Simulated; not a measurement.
# Li2HN (R3m): following an unstable mode

Which phase does Li2HN (R3m) fall into along its unstable mode, and how much energy does it gain?

Main program and level: unnamed code; DFT LDA, scalar-relativistic, plane waves, PAW; PAW set soft_1.

Report form: the programs' logs are mostly left out.

### 1. The starting structure

Symmetry: R3m, No. 160, trigonal system. The conventional cell has a = 3.498 Å, b = 3.498 Å, c = 8.786 Å, α = 90.00°, β = 90.00°, γ = 120.00°. Nearest to Li lie 1 H at 1.70 Å and 3 N at 2.03 Å. Nearest to Li lie 4 N at 2.00 to 2.22 Å and 3 H at 2.02 Å. Nearest to H lie 1 N at 1.03 Å and 4 Li at 1.70 to 2.02 Å. Nearest to N lie 1 H at 1.03 Å and 7 Li at 2.00 to 2.22 Å. Farther neighbours and most contacts between anions are not listed.

### 2. Phonons on a q mesh

The cell comes from relaxations at this level that are not shown. Stability and thermal properties need the whole zone. Linear response on a 3×3×3 q mesh gives force constants as far as a supercell of that size would, and the tensors from the zone-centre run are typed in so that the long-range dipole term is interpolated apart.

input.yaml

```yaml
crystal:
  lattice:
    - [1.7489187373, 1.0097387038, 2.928737337]
    - [-1.7489187373, 1.0097387038, 2.928737337]
    - [0.0, -2.0194774076, 2.928737337]
  atoms:
    - { symbol: Li, position: [0.2836657186, 0.2836657186, 0.2836657186] }
    - { symbol: Li, position: [0.7455720293, 0.7455720293, 0.7455720293] }
    - { symbol: H, position: [0.0904238039, 0.0904238039, 0.0904238039] }
    - { symbol: "N", position: [0.9733374482, 0.9733374482, 0.9733374482] }
kpoints:
  mp_grid: { grid: [9, 9, 9] }
hamiltonian:
  xc: lda
  pseudopotentials: { kind: paw, paw: { folder: soft_1 }, xc_functional: pbe }
scf:
  occupations: { method: fixed }
output:
  eigenvalues: true
phonons:
  method: dfpt
  qmesh: [3, 3, 3]
  temperatures: { t_max: 1000, t_step: 50 }
  qpath:
    path:
      - [[0.0, 0.0, 0.0], [-0.5, -0.5, -0.5], [-0.5, -0.24591058, -0.75408942]]
      - [[-0.24591058, 0.24591058, -0.5], [0.0, 0.0, -0.5], [0.0, 0.0, 0.0], [0.0, 0.37295529, -0.37295529]]
      - [[-0.37295529, 0.0, -0.62704471], [-0.5, 0.0, -0.5], [0.0, 0.0, 0.0]]
    npoints: 10
  non_analytic_term:
    high_frequency_dielectric_tensor: [[3.5187, 0.0, 0.0], [0.0, 3.5187, 0.0], [0.0, 0.0, 3.8385]]
    born_effective_charges:
      - { species: Li, tensor: [[0.7507, 0.0, 0.0], [0.0, 0.7507, 0.0], [0.0, 0.0, 1.0412]] }
      - { species: Li, tensor: [[0.8714, 0.0, 0.0], [0.0, 0.8714, 0.0], [0.0, 0.0, 1.0262]] }
      - { species: H, tensor: [[0.2517, 0.0, 0.0], [0.0, 0.2517, 0.0], [0.0, 0.0, -0.3418]] }
      - { species: "N", tensor: [[-1.8737, 0.0, 0.0], [0.0, -1.8737, 0.0], [0.0, 0.0, -1.7256]] }
    source: "zone-centre run at this cell"
```

On the command line:

```sh
$ dft run input.yaml --threads 4 --pin off --max-ram 10240MiB --backend cpu --events-out ev --progress --plain --runs-dir out
```

Run time: 85 s. Hardware: 4 threads of Intel Xeon Platinum 8375C at 2.90GHz (Ice Lake), shared host; peak memory 1 GiB; 5.5 min of CPU time.

Numbers from this step:

```
gap on the k-mesh                                       : 2.893 eV
volume per atom                                         : 7.758 Å³
sum-rule residual before enforcement                    : 8.65e-5 eV/Å²
lowest frequency on the path                            : -503.8 cm⁻¹
point group                                             : 3m
highest frequency on the path or at a solved wavevector : 3461 cm⁻¹
highest optical mode at the zone centre (no LO-TO term) : 3449 cm⁻¹
lowest optical zone-centre mode                         : -363.6 cm⁻¹
lowest mode on the q mesh (acoustic modes at Γ apart)   : -473.9 cm⁻¹
```

Frequencies (cm⁻¹) solved at each irreducible wavevector; negative means imaginary. Frequencies by wavevector, by row:

| q in reciprocal lattice units | star | mode 1 | mode 2 | mode 3 | mode 4 | mode 10 | mode 11 | mode 12 |
| --- | --- | --- | --- | --- | --- | --- | --- | --- |
| 0 0 0 | 1 | -363.6 | -363.6 | 0 | 0 | 551.8 | 551.8 | 3449 |
| 0 0 0.3333 | 6 | -380.1 | -368.6 | 195.9 | 247.9 | 548.7 | 599.4 | 3452 |
| 0 0.3333 0.3333 | 6 | -473.9 | -295.2 | 173 | 199.7 | 591.3 | 688.4 | 3455 |
| 0 0.3333 -0.3333 | 6 | -468 | -289.8 | 213.3 | 267.3 | 574.3 | 660.9 | 3455 |
| 0.3333 0.3333 0.3333 | 2 | -443.7 | -443.7 | 144 | 144 | 530 | 581 | 3459 |
| 0.3333 0.3333 -0.3333 | 6 | -459.4 | -400.1 | 229.2 | 246.3 | 577 | 613.2 | 3458 |

Interpolated from a 3×3×3 q mesh, with the LO-TO term (at Γ the limit along the path; where Γ stands inside the path, tables give the limit on arrival). Phonon branches along the path, in cm⁻¹:

| point | branch 1 | branch 2 | branch 3 | branch 4 | branch 9 | branch 10 | branch 11 | branch 12 |
| --- | --- | --- | --- | --- | --- | --- | --- | --- |
| Γ | -364 | -364 | 0 | 0 | 552 | 552 | 658 | 3452 |
| halfway | -425 | -425 | 127 | 127 | 536 | 536 | 608 | 3457 |
| T | -458 | -458 | 156 | 156 | 528 | 528 | 544 | 3461 |
| halfway | -470 | -426 | 193 | 247 | 527 | 582 | 589 | 3460 |
| H2 | -483 | -326 | 190 | 259 | 511 | 609 | 642 | 3457 |
| jump to H0 | -483 | -326 | 190 | 259 | 511 | 609 | 642 | 3457 |
| halfway | -452 | -310 | 222 | 264 | 510 | 583 | 632 | 3454 |
| L | -396 | -388 | 220 | 288 | 533 | 549 | 577 | 3453 |
| halfway | -373 | -343 | 169 | 204 | 537 | 550 | 612 | 3451 |
| Γ | -364 | -280 | 0 | 0 | 535 | 552 | 622 | 3449 |
| halfway | -390 | -314 | 153 | 244 | 539 | 588 | 595 | 3451 |
| S0 | -485 | -282 | 216 | 249 | 514 | 581 | 681 | 3456 |
| jump to S2 | -485 | -282 | 216 | 249 | 514 | 581 | 681 | 3456 |
| halfway | -500 | -279 | 204 | 236 | 519 | 590 | 708 | 3457 |
| F | -504 | -281 | 206 | 220 | 521 | 593 | 718 | 3457 |
| halfway | -441 | -304 | 136 | 159 | 517 | 586 | 660 | 3453 |
| Γ | -364 | -307 | 0 | 0 | 542 | 552 | 631 | 3450 |

Symmetry leaves 6 wavevectors to solve. The lowest mode among them, the acoustic zeros apart, lies at q = (0, 0.333, 0.333) and is imaginary, 473.9i cm⁻¹, so the energy falls along it. Between them the interpolated path dips to 504i cm⁻¹.

### 3. The mode frozen in, largest atomic shift 0 Å

The mode followed lies at q = (0, 0.333, 0.333) with frequency 473.8i cm⁻¹, the softest among the wavevectors solved. At small amplitude the distorted cell has space group no. 1 by a symmetry search on the positions. The undistorted cell that holds it gives the zero of energy on the same k mesh.

System of this step: Li2HN. It takes space group R3m (No. 160, trigonal). The conventional cell has a = 3.498 Å, b = 3.498 Å, c = 8.786 Å, α = 90.00°, β = 90.00°, γ = 120.00°. Li has 1 H at 1.70 Å and 3 N at 2.03 Å nearest. Nearest to Li lie 4 N at 2.00 to 2.22 Å and 3 H at 2.02 Å. H has 1 N at 1.03 Å and 4 Li at 1.70 to 2.02 Å nearest. N has 1 H at 1.03 Å and 7 Li at 2.00 to 2.22 Å nearest. Farther neighbours and most contacts between anions are not listed.

input.yaml

```yaml
crystal:
  lattice:
    - [-1.7489187373, 3.0292161113, 0.0]
    - [1.7489187373, 1.0097387038, 2.928737337]
    - [6.9956749493, 2.0194774076, -2.928737337]
  atoms:
    - { symbol: Li, position: [0.9054447605, 0.6618866768, 0.8108895209] }
    - { symbol: Li, position: [0.5721114271, 0.9952200102, 0.1442228542] }
    - { symbol: Li, position: [0.2387780938, 0.3285533435, 0.4775561876] }
    - { symbol: Li, position: [0.7514759902, 0.7396680684, 0.5029519805] }
    - { symbol: Li, position: [0.4181426569, 0.0730014017, 0.8362853138] }
    - { symbol: Li, position: [0.0848093236, 0.4063347351, 0.1696186471] }
    - { symbol: H, position: [0.969858732, 0.2109888757, 0.9397174641] }
    - { symbol: H, position: [0.6365253987, 0.544322209, 0.2730507974] }
    - { symbol: H, position: [0.3031920654, 0.8776555423, 0.6063841308] }
    - { symbol: "N", position: [0.6755541839, 0.2711207125, 0.3511083679] }
    - { symbol: "N", position: [0.3422208506, 0.6044540458, 0.6844417012] }
    - { symbol: "N", position: [0.0088875173, 0.9377873791, 0.0177750345] }
kpoints:
  mp_grid: { grid: [6, 6, 6] }
hamiltonian:
  xc: lda
  pseudopotentials: { kind: paw, paw: { folder: soft_1 }, xc_functional: pbe }
scf:
  occupations: { method: gaussian, width: 0.02 }
output:
  forces: true
  stress: true
  eigenvalues: true
```

Wall time 2.6 s (4 threads); peak memory 0.64 GiB.

A gap read on the k-mesh alone can miss the band edges.

This step gave:

```
pressure                         : 8.99e-4 GPa
gap on the k-mesh                : 2.825 eV
energy from the undistorted cell : 0 meV/atom
```

At this level the gap is 2.82 eV on the k-mesh of the self-consistent run, which can miss the band edges.

### 4. The mode frozen in, largest atomic shift 0.22 Å

The atoms are moved along the unstable eigenvector, the largest shift by 0.22 Å, with the cell fixed.

input.yaml

```yaml
crystal:
  lattice:
    - [-1.7489187373, 3.0292161113, 0.0]
    - [1.7489187373, 1.0097387038, 2.928737337]
    - [6.9956749493, 2.0194774076, -2.928737337]
  atoms:
    - { symbol: Li, position: [0.9093367248, 0.6618866768, 0.8108895209] }
    - { symbol: Li, position: [0.5675508336, 0.9952200102, 0.1442228542] }
    - { symbol: Li, position: [0.2394467473, 0.3285533435, 0.4775561876] }
    - { symbol: Li, position: [0.7511855928, 0.7396680684, 0.5029519805] }
    - { symbol: Li, position: [0.4104718647, 0.0730014017, 0.8362853138] }
    - { symbol: Li, position: [0.0927705026, 0.4063347351, 0.1696186471] }
    - { symbol: H, position: [0.906962728, 0.2109888757, 0.9397174641] }
    - { symbol: H, position: [0.697263125, 0.544322209, 0.2730507974] }
    - { symbol: H, position: [0.3053504214, 0.8776555423, 0.6063841308] }
    - { symbol: "N", position: [0.6713657498, 0.2711207125, 0.3511083679] }
    - { symbol: "N", position: [0.3432077286, 0.6044540458, 0.6844417012] }
    - { symbol: "N", position: [0.0120889214, 0.9377873791, 0.0177750345] }
kpoints:
  mp_grid: { grid: [6, 6, 6] }
hamiltonian:
  xc: lda
  pseudopotentials: { kind: paw, paw: { folder: soft_1 }, xc_functional: pbe }
scf:
  occupations: { method: gaussian, width: 0.02 }
output:
  forces: true
  stress: true
  eigenvalues: true
```

Run time: 4.1 s. Hardware: 4 threads; peak memory 0.71 GiB; 16 s of CPU time.

This step gave:

* pressure: -0.9831 GPa
* gap on the k-mesh: 2.768 eV
* energy from the undistorted cell: -1.486 meV/atom

The energy, extrapolated to zero smearing, is -1.49 meV/atom against the undistorted cell.

The run ends at a pressure of -0.98 GPa, with forces up to 0.92 eV/Å.

### 5. Energy along the mode, all amplitudes (two of the runs are shown above)

An imaginary frequency means negative curvature, so the energy should fall and then rise again as anharmonic terms take over.

Numbers from this step:

```
depth at the lowest point sampled  : 1.486 meV/atom
largest atomic shift at that point : 0.22 Å
```

Table of energy from the parent by largest atomic shift:

| largest atomic shift (Å) | energy from the parent (meV/atom) |
| --- | --- |
| 0.000 | 0 |
| 0.040 | -0.125 |
| 0.080 | -0.469 |
| 0.140 | -1.16 |
| 0.220 | -1.49 |
| 0.320 | 1.72 |
| 0.450 | 17.8 |

Displacement at unit largest shift by atom:

| atom | x (Å) | y (Å) | z (Å) | size |
| --- | --- | --- | --- | --- |
| Li1 | -0.031 | 0.054 | 0.000 | 0.062 |
| Li2 | 0.036 | -0.063 | 0.000 | 0.073 |
| Li3 | -0.005 | 0.009 | 0.000 | 0.010 |
| Li4 | 0.002 | -0.004 | 0.000 | 0.004 |
| Li5 | 0.061 | -0.106 | 0.000 | 0.122 |
| Li6 | -0.063 | 0.110 | 0.000 | 0.127 |
| H7 | 0.500 | -0.866 | 0.000 | 1.000 |
| H8 | -0.483 | 0.836 | 0.000 | 0.965 |
| H9 | -0.017 | 0.030 | 0.000 | 0.034 |
| N10 | 0.033 | -0.058 | 0.000 | 0.067 |
| N11 | -0.008 | 0.014 | 0.000 | 0.016 |
| N12 | -0.025 | 0.044 | 0.000 | 0.051 |

The lowest of the steps tried is at 0.22 Å, 1.49 meV/atom below the parent; the bottom of the well need not coincide with a step.

### 6. Relaxing from the distorted cell

Starting from the lowest point found, all atoms and the cell are let go, so that strain and other modes of the same symmetry can join in.

Changes to input.yaml since step 4:

```diff
@@ -24,3 +24,3 @@
 scf:
-  occupations: { method: gaussian, width: 0.02 }
+  occupations: { method: fixed }
 output:
@@ -29 +29,6 @@
   eigenvalues: true
+relax:
+  adjacent_minimum: "off"
+  f_tol: 0.002
+  max_steps: 120
+  cell: { stress_tol: 0.03 }
```

The job ended after 99 s (4 threads; peak memory 0.74 GiB; 6.5 min of CPU time).

The steps of the relaxation:

| step | energy less that of the first step (eV) | largest force component (eV/Å) | pressure (GPa) | volume (Å³) |
| --- | --- | --- | --- | --- |
| 1 | 0.0000 | 0.9135 | -0.98 | 93.10 |
| 2 | -0.0365 | 0.3914 | -0.43 | 92.95 |
| 3 | -0.1097 | 0.3217 | 0.13 | 92.47 |
| 4 | -0.2327 | 0.8176 | -0.72 | 91.72 |
| 5 | -0.3881 | 0.4536 | -0.66 | 90.58 |
| 6 | -0.4978 | 0.1847 | -0.19 | 89.36 |
| 7 | -0.5601 | 0.2174 | 0.28 | 88.23 |
| 8 | -0.6483 | 0.2828 | 0.21 | 87.42 |
| 9 | -0.7438 | 0.0919 | -0.09 | 87.04 |
| 10 | -0.7536 | 0.0213 | 0.00 | 87.43 |
| 11 | -0.7549 | 0.0056 | 0.01 | 87.61 |
| 12 | -0.7547 | 0.0337 | -0.01 | 87.79 |
| 13 | -0.7525 | 0.2846 | -0.12 | 87.95 |
| 14 | -0.7548 | 0.0007 | -0.01 | 87.80 |
| 15 | -0.7548 | 0.0037 | 0.01 | 87.80 |
| 16 | -0.7548 | 0.0030 | 0.00 | 87.82 |
| 17 | -0.7548 | 0.0001 | 0.00 | 87.82 |
| 18* | -0.7496 | 0.0013 | -0.09 | 87.82 |
| 19 | -0.7499 | 0.0014 | -0.01 | 87.69 |
| 20 | -0.7500 | 0.0004 | 0.00 | 87.67 |
| 21* | -0.7497 | 0.0005 | 0.00 | 87.67 |

Relaxation steps marked * repeat the geometry before them on a plane-wave basis chosen anew for their cell, so energy and pressure can jump there. Relaxation step 13 was tried and not accepted.

| cell as run | before | after | change |
| --- | --- | --- | --- |
| a (Å) | 3.498 | 3.389 | -3.1 % |
| b (Å) | 3.557 | 3.406 | -4.3 % |
| c (Å) | 7.848 | 7.991 | +1.8 % |
| α (°) | 78.23 | 77.12 | -1.4 % |
| β (°) | 102.88 | 102.82 | -0.1 % |
| γ (°) | 90.00 | 92.66 | +3.0 % |
| volume (Å³/atom) | 7.76 | 7.31 | -5.8 % |

The atoms that moved most (Å, as changes of fractional coordinates times the final cell):

| atom | dx | dy | dz | length |
| --- | --- | --- | --- | --- |
| H9 | -0.025 | 0.804 | -0.180 | 0.824 |
| H7 | 0.501 | -0.470 | -0.309 | 0.753 |
| H8 | -0.028 | 0.573 | -0.091 | 0.581 |
| Li5 | -0.044 | -0.279 | 0.210 | 0.352 |
| Li2 | 0.143 | -0.176 | -0.258 | 0.344 |
| N11 | -0.053 | -0.126 | 0.301 | 0.331 |
| N10 | -0.048 | -0.103 | 0.289 | 0.311 |
| N12 | -0.104 | -0.059 | 0.270 | 0.295 |

The relaxed structure:

```
Li H N
1.0
    -1.73354    2.91159   -0.06355
     1.74133    0.91359    2.78056
     7.11486    2.10683   -2.96627
Li H N
6 3 3
Direct
  0.92330 0.57959 0.82896
  0.51184 0.92620 0.16768
  0.24114 0.26376 0.48163
  0.74401 0.76089 0.48737
  0.32863 0.10939 0.80131
  0.07884 0.42404 0.14005
  0.73418 0.14359 0.98450
  0.86590 0.55296 0.30813
  0.54228 0.87657 0.66089
  0.63742 0.34021 0.31912
  0.30278 0.67484 0.64987
  0.99668 0.99895 0.98450
```

Numbers from this step:

```
pressure          : -6.95e-4 GPa
gap on the k-mesh : 2.353 eV
volume per atom   : 7.306 Å³
```

The distorted start has space group P1; the relaxation ends in Cm.

### 7. The new phase in its own primitive cell

The relaxed structure is symmetrised, reduced to its primitive cell and relaxed tightly, as its phonons need.

input.yaml

```yaml
crystal:
  lattice:
    - [2.3459680385, -7.6039651754, 0.0]
    - [2.3459680385, 7.6039651754, 0.0]
    - [-2.3340481926, 0.0, 2.4573939656]
  atoms:
    - { symbol: Li, position: [0.4359172601, 0.5914558815, 0.5147564814] }
    - { symbol: Li, position: [0.0893042268, 0.9061159427, 0.4179526468] }
    - { symbol: Li, position: [0.7517463288, 0.2546162418, 0.4957576074] }
    - { symbol: Li, position: [0.2546162418, 0.7517463288, 0.4957576074] }
    - { symbol: Li, position: [0.9061159427, 0.0893042268, 0.4179526468] }
    - { symbol: Li, position: [0.5914558815, 0.4359172601, 0.5147564814] }
    - { symbol: H, position: [0.8719175307, 0.8719175307, 0.6060941521] }
    - { symbol: H, position: [0.4625406202, 0.1389084374, 0.0048107798] }
    - { symbol: H, position: [0.1389084374, 0.4625406202, 0.0048107798] }
    - { symbol: "N", position: [0.6752917377, 0.3406650939, 0.9780829262] }
    - { symbol: "N", position: [0.3406650939, 0.6752917377, 0.9780829262] }
    - { symbol: "N", position: [0.0165547504, 0.0165547504, 0.0132341238] }
kpoints:
  mp_grid: { grid: [8, 8, 10] }
hamiltonian:
  xc: lda
  pseudopotentials: { kind: paw, paw: { folder: soft_1 }, xc_functional: pbe }
scf:
  occupations: { method: fixed }
output:
  forces: true
  stress: true
  eigenvalues: true
relax:
  adjacent_minimum: "off"
  f_tol: 0.001
  max_steps: 60
  cell: { stress_tol: 0.01 }
```

Wall time 38 s (4 threads); peak memory 1 GiB.

Little changed from the start: no atom moved by 0.005 Å and no cell edge by 0.1 %.

This step gave:

| Property | Result |
| --- | --- |
| pressure | -9.90e-4 GPa |
| direct gap on mesh | 2.865 eV |

The largest force component left is 0.51 meV/Å and the pressure is -0.001 GPa, within the tolerances set. The cell now holds 7.31 Å³/atom.

(Continued in part 2 of 2.)

[Logs are printed without paths, hosts, clocks, repeated set-up lines and the standing remarks that a program may print on its own settings, such as how far it seeks lower states.]

[Hosts, paths, dates, database ids (printed as entryN), source tags and the programs' standing remarks are cut or masked in the printed files.]
